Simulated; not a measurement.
# Where V_O puts its levels in the gap of Ga2O3 (R-3c), part 2 of 2

Charge states of V_O in Ga2O3 (R-3c), set against the band edges. Model: a cell of 80 host atoms with 1 O taken out.

Place-levels on PBEsol runs: charge-transition levels and formation energies with image-charge correction and potential alignment at the atomic sites; PAW set soft_1.

So far. Step 3 (Placing the levels, PBEsol): Under PBEsol the gap is 2.70 eV, (+2/+1) 2.29, (+1/0) 2.03, (0/−1) 2.70 (with band filling) eV; the steps are inverted, so the lowest state changes at (+2/0) 2.16 eV.

## 4. The same at the relaxations' own k-points

The relaxations' own energies give the levels at their sampling, for comparison.

levels.relax_mesh.yaml reads:

```yaml
host:
  run: host.relax.run
states: [qm1_M1.relax.run, q0.relax.run, qp1_M1.relax.run, qp2.relax.run]
chemical_potentials:
  O:
    energy: -558.291301
    dataset: <sha256 of the dataset>
```

Started as:

```sh
dft place-levels levels.relax_mesh.yaml -- --threads 4 --pin off --max-ram 15073MiB
```

Numbers of over 12 decimals in the logs are rounded to 6 here.

The program printed:

```text
[...]
formation energy of charge +2: +0.529 eV with the Fermi level at the valence edge
formation energy of charge +1: +2.570 eV with the Fermi level at the valence edge
formation energy of charge 0: +4.535 eV with the Fermi level at the valence edge
formation energy of charge -1: +7.254 eV with the Fermi level at the valence edge
  edges by pbesol, gap 2.692 eV; the host is sampled to repeats of 10.00 Å
[... the lines on each state left out ...]
```

Run time: 0.16 s. Hardware: 4 threads of Arm Neoverse V1, shared host.

Levels between neighbouring charges, in eV above the valence top:

|  | gap (eV) | (+2/+1) | (+1/0) | (0/−1) |
| --- | --- | --- | --- | --- |
| one point at (¼, ¼, ¼) | 2.69 | 2.04 | 1.97 | 2.72 |
| a 2×2×2 shifted mesh | 2.70 | 2.29 | 2.03 | 2.70 |

Going from one point at (¼, ¼, ¼) to a 2×2×2 shifted mesh moves the levels that carry no band-filling term by up to 0.25 eV and formation energies against the elements by up to 0.31 eV; band-filling terms, which differ between samplings, are in these energies.

## 5. Placing the levels, r2SCAN

r2SCAN on the same structure is run to see how far the result rests on the functional, though not on the errors that semilocal functionals share; the sampling changes too, to one point at (¼, ¼, ¼), so differences hold both changes.

qm1_M1.r2scan/input.yaml reads:

```yaml
crystal:
  checkpoint: "../qm1_M1.relax.run"
  host: checkpoint
total_charge: -1
basis:
  ecutwfc: 500
  xc_grid: 2
hamiltonian:
  xc: r2scan
  pseudopotentials: { kind: paw, paw: { folder: soft_1 } }
kpoints:
  mp_grid: { grid: [1, 1, 1], shift: [0.25, 0.25, 0.25] }
magnetization:
  spin_polarized: true
  initial_magnetization: 1
  spin_locking: { lock_magnetization: hard }
scf:
  occupations: { method: fermi_dirac, width: 0.01 }
  max_iter: 80
output:
  forces: true
  eigenvalues: true
  charged_corrections:
    epsilon: [4.48, 4.48, 4.34]
    static_epsilon: [13.08, 13.08, 18.82]
    defect_position: [0.625, 0.276392, 0.473608]
  eigenstates: { localisation: true }
  populations: true
  efg: {}
checkpoint:
  write: "../qm1_M1.r2scan.run"
  compress: false
  write_wavefunctions: false
  write_every: 100000
```

It took 2.8 min on 4 threads; peak memory 4.5 GiB; 11 min of CPU time.

levels.r2scan.yaml reads:

```yaml
host:
  run: host.r2scan.run
states: [qm1_M1.r2scan.run, q0.r2scan.run, qp1_M1.r2scan.run, qp2.r2scan.run]
geometry_from:
  qm1_M1.r2scan.run: qm1_M1.relax.run
  q0.r2scan.run: q0.relax.run
  qp1_M1.r2scan.run: qp1_M1.relax.run
  qp2.r2scan.run: qp2.relax.run
  host.r2scan.run: host.relax.run
chemical_potentials:
  O:
    energy: -565.989614
    dataset: <sha256 of the dataset>
```

Started as:

```sh
dft place-levels levels.r2scan.yaml -- --threads 4 --pin off --max-ram 15073MiB
```

The program printed:

```text
[...]
formation energy of charge +2: +0.328 eV with the Fermi level at the valence edge
formation energy of charge +1: +2.741 eV with the Fermi level at the valence edge
formation energy of charge 0: +5.080 eV with the Fermi level at the valence edge
formation energy of charge -1: +8.570 eV with the Fermi level at the valence edge
  edges by r2scan, gap 3.472 eV; the host is sampled to repeats of 10.00 Å
[... the lines on each state left out ...]
```

Wall time 0.3 s (4 threads).

Under r2SCAN the gap is 3.47 eV, (+2/+1) 2.41, (+1/0) 2.34, (0/−1) 3.49 (outside the gap) (with band filling) eV; the steps are inverted, so the lowest state changes at (+2/0) 2.38 eV.

## 6. What a wrong or other choice does

In this try the input is made faulty on purpose, to show what that does.

Another version of the file is tried.

levels.try0.yaml is levels.point.yaml with these lines changed:

```diff
-  run: host.point.run
+  run: qm1_M1.point.run
```

Started as:

```sh
dft place-levels levels.try0.yaml -- --threads 4 --pin off --max-ram 15073MiB
```

The program printed:

```text
Error: geometry_from (host.point.run): no state or end of a change is of that run, nor, for geometry_from, the host
```

The job ended after 0.01 s (4 threads of Arm Neoverse V1, shared host).

The change: a defect cell named as host.

The command refused this file.

## 7. What a wrong or other choice does

In this try the input is made faulty on purpose, to show what that does.

Another version of the file is tried.

levels.try1.yaml is levels.point.yaml with these lines changed:

```diff
-states: [qm1_M1.point.run, q0.point.run, qp1_M1.point.run, qp2.point.run]
+states: [qm1_M1.relax.run, q0.point.run, qp1_M1.point.run, qp2.point.run]
-  qm1_M1.point.run: qm1_M1.relax.run
```

Started as:

```sh
dft place-levels levels.try1.yaml -- --threads 4 --pin off --max-ram 15073MiB
```

The program printed:

```text
Error: states: the states of charge -1 and +0 were not made alike: the mesh or its shifts (kpoints.further_shifts), scf.occupations
```

Run time: 0.43 s. Hardware: 4 threads of Arm Neoverse V1, shared host.

The change: a state from another k-mesh.

No levels were formed: the file was rejected.

## 8. Side by side

Levels between neighbouring charges, in eV above each run's own valence top:

|  | gap (eV) | (+2/+1) | (+1/0) | (0/−1) | CPU time a state at this stage (restarts are quicker than cold starts) |
| --- | --- | --- | --- | --- | --- |
| PBEsol, 2×2×2 shifted mesh | 2.70 | 2.29 | 2.03 | 2.70 | 16 min |
| r2SCAN on PBEsol structures, (¼, ¼, ¼) | 3.47 | 2.41 | 2.34 | 3.49 | 8.1 min |

## 9. Outcome

| Quantity | Value |
| --- | --- |
| gap of the host | 2.70 eV (PBEsol) |
| level (plus 2/plus 1) | 2.29 eV above the valence top, not a change between lowest states |
| level (plus 1/0) | 2.03 eV above the valence top, not a change between lowest states |
| level (0/minus 1) | 2.70 eV above the valence top, at the conduction bottom (3.96 eV above the valence top without the band-filling term) |
| level (plus 2/0) | 2.16 eV above the valence top |
| lowest of the charges placed, just above the valence top (0.02 eV) | +2 |
| lowest of the charges placed, just below the conduction bottom (0.02 eV) | 0 |
| lowest formation energy at mid-gap of the charges run, Ga-rich | 0.01 eV |
| lowest formation energy at mid-gap of the charges run, O-rich | 3.22 eV |
| standing of these levels | doubtful, see below |

Of the charges placed (−1, 0, +1 and +2), the lowest changes at 2.16 eV (+2/0) above the valence top, in a gap of 2.70 eV. A neutral run at a charged structure lies 0.02 eV below the neutral state placed. Unless it holds a band carrier, charge 0 isn't at its lowest here, and with that energy the steps would read (+1/0) 2.01 eV and (0/−1) 2.72 eV, which can change which charges are lowest. (+2/0) passes over charge +1, which lies 0.13 eV above the two there; a lower structure or spin state of it, if missed, would change that. Charges above +2 were not placed, so these runs say nothing of levels that involve them. States placed: +2 at 0 μB; +1 at 1 μB; 0 at 0 μB; −1 at 1 μB. Other spin states or structures, where not listed, weren't placed. The program finds carriers beyond a band edge of the host and adds a band-filling term at charge −1 (-1.26 eV); steps to such a charge show no bound level, and a defect level inside a band would be read the same way. Going from one point at (¼, ¼, ¼) to a 2×2×2 shifted mesh moves the levels that carry no band-filling term by up to 0.25 eV and formation energies against the elements by up to 0.31 eV; band-filling terms, which differ between samplings, are in these energies. What this leaves open: PBEsol makes the gap too small and tends to spread out bound carriers; where a gas molecule sets a chemical potential or the host's formation energy, its binding is uncorrected; force components of up to 0.34 eV/Å remain in a run at the final settings.

[Logs are printed without paths, hosts, clocks, repeated set-up lines and the standing remarks that a program may print on its own settings, such as how far it seeks lower states.]

[Hosts, paths, dates, database ids (printed as entryN), source tags and the programs' standing remarks are cut or masked in the printed files.]

[Where a table of states has a column of steps, it counts the stored structures, which are thinned; the runs took as many ionic steps or more.]

[A defect's name tells the site on which it was built; relaxed atoms can leave that site.]

[For some hosts the program warned that the k-mesh of the response run may be too coarse for force constants and the static dielectric constant; such warnings are not shown here.]
